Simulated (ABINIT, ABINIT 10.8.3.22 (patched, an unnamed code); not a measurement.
**Quasiparticle gap of SiC (Moissanite) in ABINIT**

How does a plane-wave GW calculation on SiC (Moissanite) run from the first input to the gap?

Main program and level: ABINIT 10.8.3.22 (patched build); LDA and many-body steps on it, plane waves.

**What was measured.**

- Gap 3.33 eV: band gap at cryogenic temperature; bulk crystal (literature value) (quoted in “Silicon carbide diodes for neutron detection”, 2020, arxiv:2009.14696).

## (1) Set-up

The structure is hexagonal, space group P6_3mc (No. 186). The conventional cell has a = 3.076 Å, b = 3.076 Å, c = 5.048 Å, α = 90.00°, β = 90.00°, γ = 120.00°. Nearest to Si lie 4 C at 1.87 to 1.94 Å. C has 4 Si at 1.87 to 1.94 Å nearest. Farther neighbours are not listed.

The cell and positions come from the Crystallography Open Database and are kept as given unless a step says otherwise.

## (2) Ground state

This step: ABINIT 10.8.3.22 (patched build); DFT, LDA, plane waves, norm-conserving pseudopotentials.

The ground-state density comes first.

Input file run.abi:

```
acell 3*1.0 Angstrom
rprim 
  3.075999999976 0.000000000005 0.000000000000
  -1.537999999993 2.663894142018 0.000000000000
  0.000000000000 0.000000000000 5.048000000000
ntypat 2
znucl 14 6
natom 4
typat 1 1 2 2
xred 
  0.333333333333 0.666666666667 0.000000000000
  0.666666666667 0.333333333333 0.500000000000
  0.333333333333 0.666666666667 0.385000000000
  0.666666666667 0.333333333333 0.885000000000
pp_dirpath "pseudos"
pseudos "Si.upf, C.upf"
ecut 37
ngkpt 6 6 4
nshiftk 1
shiftk 0 0 0
kptopt 1
chksymbreak 0
nband 14
occopt 1
tolvrs 1e-10
nstep 60
prtwf 0
optforces 0
optstress 0
indata_prefix "in"
outdata_prefix "out"
tmpdata_prefix "tmp"
```

Command:

```
abinit run.abi > log
```

Numbers of over 12 decimals in the logs are rounded to 6 here.

Log:

```text
.Version 10.8.3.22 of ABINIT. v10.8.2 released Aug 2026.

 Symmetries : space group P6_3 m c (#186); Bravais hP (primitive hexag.)
================================================================================
 Values of the parameters that define the memory need of the present run
     intxc =       0    ionmov =       0      iscf =       7    lmnmax =       6
     lnmax =       6     mgfft =      54  mpssoang =       3    mqgrid =    3001
     natom =       4  nloc_mem =       1    nspden =       1   nspinor =       1
    nsppol =       1      nsym =      12    n1xccc =    2501    ntypat =       2
    occopt =       1   xclevel =       1
-    mband =          14        mffmem =           1         mkmem =          21
       mpw =        3018          nfft =       55296          nkpt =          21
================================================================================
  Rough estimation (10% accuracy) of disk space for files :
================================================================================

--------------------------------------------------------------------------------
------------- Echo of variables that govern the present computation ------------
--------------------------------------------------------------------------------
 -outvars: echo values of preprocessed input variables --------
            acell      1.8897261259E+00  1.8897261259E+00  1.8897261259E+00 Bohr

      chksymbreak           0
             ecut      3.70000000E+01 Hartree
-          fftalg         112

              ixc       -1012
              kpt      0.00000000E+00  0.00000000E+00  0.00000000E+00
                       1.66666667E-01  0.00000000E+00  0.00000000E+00
                       3.33333333E-01  0.00000000E+00  0.00000000E+00
                       5.00000000E-01  0.00000000E+00  0.00000000E+00
                       1.66666667E-01  1.66666667E-01  0.00000000E+00
                       3.33333333E-01  1.66666667E-01  0.00000000E+00
                       3.33333333E-01  3.33333333E-01  0.00000000E+00
                       0.00000000E+00  0.00000000E+00  2.50000000E-01
                       1.66666667E-01  0.00000000E+00  2.50000000E-01
   [... 10 further rows ...]
                       3.33333333E-01  1.66666667E-01  5.00000000E-01
                       3.33333333E-01  3.33333333E-01  5.00000000E-01
         kptrlatt        6    0    0      0    6    0      0    0    4
          kptrlen      3.48767854E+01
P           mkmem          21
            natom           4
            nband          14
            ngfft          32      32      54
             nkpt          21
            nstep          60
             nsym          12
           ntypat           2
              occ      2.000000  2.000000  2.000000  2.000000  2.000000  2.000000
                       2.000000  2.000000  0.000000  0.000000  0.000000  0.000000
                       0.000000  0.000000
        optforces           0
        optstress           0
            prtwf           0
            rprim      3.0760000000E+00  5.0000000000E-12  0.0000000000E+00
[...]
spgroup         186

           tolvrs      1.00000000E-10

             xred      3.3333333333E-01  6.6666666667E-01  0.0000000000E+00
[...]
znucl       14.00000    6.00000

================================================================================

 chkinp: Checking input parameters for consistency.

================================================================================
== DATASET  1 ==================================================================
-   mpi_nproc: 1, omp_nthreads: -1 (-1 if OMP is not activated)

--- !DatasetInfo
iteration_state: {dtset: 1, }
dimensions: {natom: 4, nkpt: 21, mband: 14, nsppol: 1, nspinor: 1, nspden: 1, mpw: 3018, }
cutoff_energies: {ecut:  37.0, pawecutdg:  -1.0, }
electrons: {nelect:   1.60000000E+01, charge:   0.00000000E+00, occopt:   1.00000000E+00, tsmear:   1.00000000E-02, }

 Real(R)+Recip(G) space primitive vectors, cartesian coordinates (Bohr,Bohr^-1):
 R(1)=  5.8127976  0.0000000  0.0000000  G(1)=  0.1720342  0.0993240  0.0000000
 R(2)= -2.9063988  5.0340304  0.0000000  G(2)=  0.0000000  0.1986480  0.0000000
 R(3)=  0.0000000  0.0000000  9.5393375  G(3)=  0.0000000  0.0000000  0.1048291
 Unit cell volume ucvol=  2.7913818E+02 bohr^3
 Angles (23,13,12)=  9.00000000E+01  9.00000000E+01  1.20000000E+02 degrees

 getcut: wavevector=  0.0000  0.0000  0.0000  ngfft=  32  32  54
         ecut(hartree)=     37.000   => boxcut(ratio)=   2.01048

--- Pseudopotential description ------------------------------------------------
- Si Generated using ONCVPSP code by D. R. Hamann
- 14.00000   4.00000  180309                  znucl, zion, pspdat
12 -1012 2 -1 1510                            pspcod,pspxc,lmax,lloc,mmax
     nproj     2     2     2
  pspatm : epsatm=    6.67003958
         --- l  ekb(1:nproj) -->
[...]
pspatm: atomic psp has been read  and splines computed

- C Generated using ONCVPSP code by D. R. Hamann
-  6.00000   4.00000  180309                  znucl, zion, pspdat
12 -1012 1 -1 1234                            pspcod,pspxc,lmax,lloc,mmax
     nproj     2     2     0
  pspatm : epsatm=    4.35103003
         --- l  ekb(1:nproj) -->
[...]
pspatm: atomic psp has been read  and splines computed

   3.52674228E+02                                ecore*ucvol(ha*bohr**3)
--------------------------------------------------------------------------------

_setup2: Arith. and geom. avg. npw (full set) are    3001.146    3001.130

================================================================================

--- !BeginCycle
iteration_state: {dtset: 1, }
solver: {iscf: 7, nstep: 60, nline: 4, wfoptalg: 0, }
tolerances: {tolvrs: 1.00E-10, }

     iter   Etot(hartree)      deltaE(h)  residm     vres2
 ETOT  1  -20.415448126733    -2.042E+01 4.610E-02 6.747E+02
 ETOT  2  -20.538045169827    -1.226E-01 3.241E-02 3.009E+02
 ETOT  3  -20.630730601451    -9.269E-02 7.845E-03 3.251E-01
 ETOT  4  -20.630881999292    -1.514E-04 1.414E-03 2.786E-03
 ETOT  5  -20.630882436820    -4.375E-07 8.702E-04 1.121E-04
 ETOT  6  -20.630882454322    -1.750E-08 3.237E-04 2.324E-06
 ETOT  7  -20.630882454959    -6.364E-10 2.014E-04 3.060E-08
 ETOT  8  -20.630882454966    -6.963E-12 1.527E-04 1.046E-09
 ETOT  9  -20.630882454966    -2.487E-13 1.161E-04 1.342E-11

 At SCF step    9       vres2   =  1.34E-11 < tolvrs=  1.00E-10 =>converged.

--- !ResultsGS
iteration_state: {dtset: 1, }
comment   : Summary of ground state results
lattice_vectors:
- [  5.8127976,   0.0000000,   0.0000000, ]
- [ -2.9063988,   5.0340304,   0.0000000, ]
- [  0.0000000,   0.0000000,   9.5393375, ]
lattice_lengths: [   5.81280,    5.81280,    9.53934, ]
lattice_angles: [ 90.000,  90.000, 120.000, ] # degrees, (23, 13, 12)
lattice_volume:   2.7913818E+02
convergence: {deltae: -2.487E-13, res2:  1.342E-11, residm:  1.161E-04, diffor:  0.000E+00, }
etotal    :  -2.06308825E+01
entropy   :   0.00000000E+00
fermie    :   2.72164904E-01
cartesian_stress_tensor: null
pressure_GPa: null
xred      :
- [  3.3333E-01,   6.6667E-01,   0.0000E+00, Si]
- [  6.6667E-01,   3.3333E-01,   5.0000E-01, Si]
- [  3.3333E-01,   6.6667E-01,   3.8500E-01,  C]
- [  6.6667E-01,   3.3333E-01,   8.8500E-01,  C]
cartesian_forces: null
force_length_stats: {min: null, max: null, mean: null, }

 Integrated electronic density in atomic spheres:
 ------------------------------------------------
 Atom  Sphere_radius  Integrated_density
[...]
4        2.00000          4.22583101
================================================================================

 ----iterations are completed or convergence reached----

 Mean square residual over all n,k,spin=   78.992E-08; max=  11.611E-05
 reduced coordinates (array xred) for    4 atoms
       0.333333333333      0.666666666667      0.000000000000
       0.666666666667      0.333333333333      0.500000000000
       0.333333333333      0.666666666667      0.385000000000
       0.666666666667      0.333333333333      0.885000000000
 rms dE/dt=  0.0000E+00; max dE/dt=  0.0000E+00; dE/dt below (all hartree)
    1       0.000000000000      0.000000000000      0.000000000000
    2       0.000000000000      0.000000000000      0.000000000000
    3       0.000000000000      0.000000000000      0.000000000000
    4       0.000000000000      0.000000000000      0.000000000000

 cartesian coordinates (angstrom) at end:
    1     -3.33e-12     1.775929     0.000000
    2      1.538000     0.887965     2.524000
    3     -3.33e-12     1.775929     1.943480
    4      1.538000     0.887965     4.467480
 length scales=  1.889726125908  1.889726125908  1.889726125908 bohr
              =  1.000000000000  1.000000000000  1.000000000000 angstroms
 prteigrs : about to open file out_EIG
 Fermi (or HOMO) energy (hartree) =   0.27216   Average Vxc (hartree)=  -0.42110
 Eigenvalues (hartree) for nkpt=  21  k points:
 kpt#   1, nband= 14, wtk=  0.00694, kpt=  0.0000  0.0000  0.0000 (reduced coord)
  -0.30269   -0.17224   -0.04816    0.21498    0.21498    0.26212    0.26212    0.27216
   0.44056    0.49390    0.50767    0.50767    0.54654    0.58860
 prteigrs : prtvol=0 or 1, do not print more k-points.

--- !EnergyTerms
iteration_state     : {dtset: 1, }
comment             : Components of total free energy in Hartree
kinetic             :  1.18535726869280E+01
hartree             :  2.35138635736486E+00
xc                  : -7.56136663175953E+00
Ewald energy        : -2.08945945883793E+01
psp_core            :  1.26343959075366E+00
local_psp           : -8.23332326215656E+00
non_local_psp       :  5.90003392283080E-01
total_energy        : -2.06308824549658E+01
total_energy_eV     : -5.61394911077508E+02
band_energy         :  7.31247154186804E-01

== END DATASET(S) ==============================================================
================================================================================

 -outvars: echo values of variables after computation  --------
           etotal     -2.0630882455E+01
            nband          14
             nkpt          21
          spgroup         186
 [... the other variables as echoed above ...]

 Calculation completed.
```

Elapsed: 33 s, on 1 MPI rank of Arm Neoverse N1, shared host; peak memory 0.07 GiB.

Numbers from this step:

| Item | Value |
| --- | --- |
| total energy | -561.3949 eV |
| gap | 2.222 eV |
| k of the valence top | 0, 0, 0 |
| k of the conduction bottom | 0.3333, 0.3333, 0 |
| least direct gap | 3.994 eV |

The gap is indirect, with the least direct gap 1.77 eV higher.

(Continued in part 2 of 3.)

[Paths, hosts, dates, memory and timing lines, banners, echoed tables and standing remarks are left out of the program output.]

[Logs are printed without paths, hosts, clocks, repeated set-up lines and the standing remarks that a program may print on its own settings, such as how far it seeks lower states.]

[Runs of the session that timed out or met a known fault of the program may be left out.]

[Hosts, paths, dates, database ids (printed as entryN), source tags and the programs' standing remarks are cut or masked in the printed files.]

[G0W0 gaps are taken among the corrected bands and points alone; a level outside them can change the order at an edge.]

[Where the unnamed code stands beside ABINIT at settings called matched, ABINIT's density can come from a denser mesh and the files from another edition; pairs whose starting gaps differed by over 0.03 eV were left out, so agreement reads better than it is.]
